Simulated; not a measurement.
# YB4Mo (Pbam) (144 atoms): a short ab initio trajectory, part 2 of 2

Aim: follow YB4Mo (Pbam) (144 atoms) for a short time with forces from DFT, then look at structure and electrons in the last frame.

Kohn-Sham DFT, LDA, PAW (set soft_2), plane waves.

The cell: 24 Y, 96 B and 24 Mo. Only the Γ point is sampled, in a cell whose shortest periodic width is 11 Å.

So far. Step 3 (Dynamics started at 300 K): Over the second half of 134 fs the temperature averages 521 K with swings of 92 K r.m.s. The conserved energy stays within 0.46 meV/atom, peak to peak. From first frame to last B has the largest mean square displacement, 0.011 Å² at the end; the farthest move is 0.20 Å. The mean temperature of 521 K lies well off the 300 K of the input: without a thermostat, the energy that the start releases heats the cell.

## 5. Single point at the last frame (continued)

The levels nearest the highest filled one (over half full), pooled over k-points and spins:

```
level less the highest filled one (eV)  occupation
                                -0.503           2
                                -0.499           2
                                -0.412           2
                                -0.233           2
                               -0.0108        1.86
                                     0        1.79
                                 0.102        0.25
                                 0.127         0.1
                                 0.340           0
                                 0.360           0
                                 0.478           0
                                 0.543           0
```

Valence density in the bc plane at fractional x = 0.061, with atoms of Y and B and Mo within 0.2 Å of it. It is the smooth field of the valence electrons, not physical close to the nuclei.

Ten steps, logarithmic in the rise over the least value, from '0' (0.1 e/Å³) to '9' (6.5 e/Å³), each cell a mean:
```
113688863235899853322211001112221
212466642234577543333322222222333
321122212344433344444444333333444
432100012444332345455544444444544
432100012344333345454444444444444
321244322233455444443322223333343
113677742224788753332211111222222
115788863125899964322210001122221
114788863225899863322211001122221
212466532233567543332222222223333
321222222344333344444333333334444
432100113444323345454444444445544
432111113444333345454444444444544
322455422334444444443333333333444
224788752235788643322221111222222
125888863236999853322210000122221
124788752236899853322211001122222
212455421234677543332222222223333
421111112344443344444333333444444
432000012454433345455444444444544
432100012444333345454444444444444
321244422334455444443332233333343
113578753234788743332211111222222
114788874236899963322211000112221
```
Columns run along b (11.7 Å), rows up along c (10.8 Å). Atoms in or near the plane, at fractional coordinates: Y at (0.16, 0.00), B at (0.96, 0.17), B at (0.55, 0.16), Mo at (0.42, 0.00), Y at (0.15, 0.35), B at (0.96, 0.50), B at (0.55, 0.50), Mo at (0.41, 0.33), Y at (0.15, 0.67), B at (0.96, 0.83), B at (0.56, 0.83), Mo at (0.42, 0.67).

Electrostatic potential energy in the bc plane at fractional x = 0.061, with atoms of Y and B and Mo within 0.2 Å of it. With pseudopotentials it is smooth inside the atoms' cores, unlike the true potential.

Ten even steps from '0' (-48 eV) to '9' (16 eV), each cell a mean:
```
998410148996200169999999999999999
999754579998644689999999999999999
899988999999988997679988999999866
699999999988999983027876897788511
799999999999999984137988998789633
999877899999877888889999999999988
998522479998411379999999999999999
997200148996100058999999999999999
997300158997200169999999999999999
998744589999754689999999999999999
899988999999998987689999999899866
699999999989999972048877887688401
799999999999999973158877887788622
999766789999877898789999999999988
997311369997422589999999999999999
996200158985000169999999999999999
997311369995100279999999999999999
999766789998534689999999999999999
899999999999888997689988998899865
599999999988999973038877887578510
699999999999999984248988997789732
999877789999877888889999999999988
998632368997411479999999999999999
997300048996100159999999999999999
```
Columns run along b (11.7 Å; values clipped at the 3rd and 97th percentile), rows up along c (10.8 Å). Atoms in or near the plane, at fractional coordinates: Y at (0.16, 0.00), B at (0.96, 0.17), B at (0.55, 0.16), Mo at (0.42, 0.00), Y at (0.15, 0.35), B at (0.96, 0.50), B at (0.55, 0.50), Mo at (0.41, 0.33), Y at (0.15, 0.67), B at (0.96, 0.83), B at (0.56, 0.83), Mo at (0.42, 0.67).

Mean Löwdin charges: B -0.32, Mo +0.65, Y +0.72 e. Within 0.4 eV of the Fermi level the largest share is Mo d (58 % of the projected weight).

Local excerpt of 14 atoms (numbers count through the whole input) about B19, which bears the longest force; x, y, z are measured from there.

```
 atom      x      y      z  distance (Å)  bonds  Löwdin charge (e)     Fx     Fy  Fz (eV/Å)
  B19   0.00   0.00   0.00          0.00      9              -0.32   3.05  -0.99       0.48
  B92  -1.15  -1.17   0.02          1.65      9              -0.33  -2.53   1.33       0.07
  B15  -0.43   1.62   0.09          1.68      9              -0.32   0.54   1.63      -0.52
   B5   1.54  -1.03   0.03          1.85      9              -0.30   1.57   1.53      -0.08
 Mo94  -1.29   0.42  -1.77          2.23     10               0.64  -0.35  -1.09       0.70
Mo118  -1.26   0.41   1.81          2.25     10               0.66  -0.57  -1.46       1.01
 Mo21   0.21  -1.57  -1.76          2.36     10               0.65  -0.07   1.50      -0.27
 Mo45   0.23  -1.62   1.81          2.44     10               0.63  -0.50   2.02       0.99
  B78  -2.67  -0.14   0.05          2.67      9              -0.30  -1.15  -1.06      -0.15
   Y3   1.70   1.20  -1.71          2.69     14               0.72   0.21  -0.45      -0.56
  B82  -2.22   1.56   0.07          2.71      9              -0.34  -0.57   0.99      -0.19
  Y27   1.74   1.14   1.80          2.75     14               0.71  -0.11  -0.12       0.30
  B88  -0.66  -2.75   0.04          2.83      9              -0.32  -0.19  -2.79      -0.34
   B9   1.16  -2.69   0.10          2.93      9              -0.34   0.38  -1.61      -0.81
```

The column of bonds counts only the pairs B-B within 2.05 Å, B-Mo within 2.88 Å, B-Y within 3.27 Å; other neighbours, such as metal atoms beside each other in a compound, aren't counted, and periodic images can show an atom twice.

## 6. Outcome

* mean temperature, second half: 521.3 K
* temperature swing, second half: 92.32 K
* slope of the conserved energy against time, by least squares: 0.0376 meV/atom/ps
* free energy per atom: -1531.8583 eV/atom
* density: 6.008 g/cm³
* pressure: -3.351 GPa
* r.m.s. force component: 0.9767 eV/Å
* wall time of the 3 DFT runs: 34 min

Over the second half of 134 fs the temperature averages 521 K with swings of 92 K r.m.s. The conserved energy stays within 0.46 meV/atom, peak to peak. The mean temperature of 521 K lies well off the 300 K of the input: without a thermostat, the energy that the start releases heats the cell. The run spans 0.13 ps, too short for its means to be equilibrium values. Counting bands leaves a spacing of only 0.10 eV (at Γ alone), which the smearing bridges: 4 levels are partly filled by over 2 %, so a gap, if any, is small at this level.

Caveats: Forces of over 1 eV/Å at the start, largest on B, show that the listed positions lie far from a minimum at this level. The pressure of -3.4 GPa is that of one thermal frame at a volume set beforehand, without the kinetic term.

Wall times in the study that this comes from, which may hold more runs than are used here (LDA, YB4Mo, 144 atoms, k-mesh 1×1×1, cutoff 420 eV), all on 4 threads of Arm Neoverse V1, shared host:

| run | wall time |
| --- | --- |
| SCF | 20 s |
| dynamics of 134 steps | 33 min |
| SCF and DOS | 44 s |

[Logs are printed without paths, hosts, clocks, repeated set-up lines and the standing remarks that a program may print on its own settings, such as how far it seeks lower states.]

[Hosts, paths, dates, database ids (printed as entryN), source tags and the programs' standing remarks are cut or masked in the printed files.]
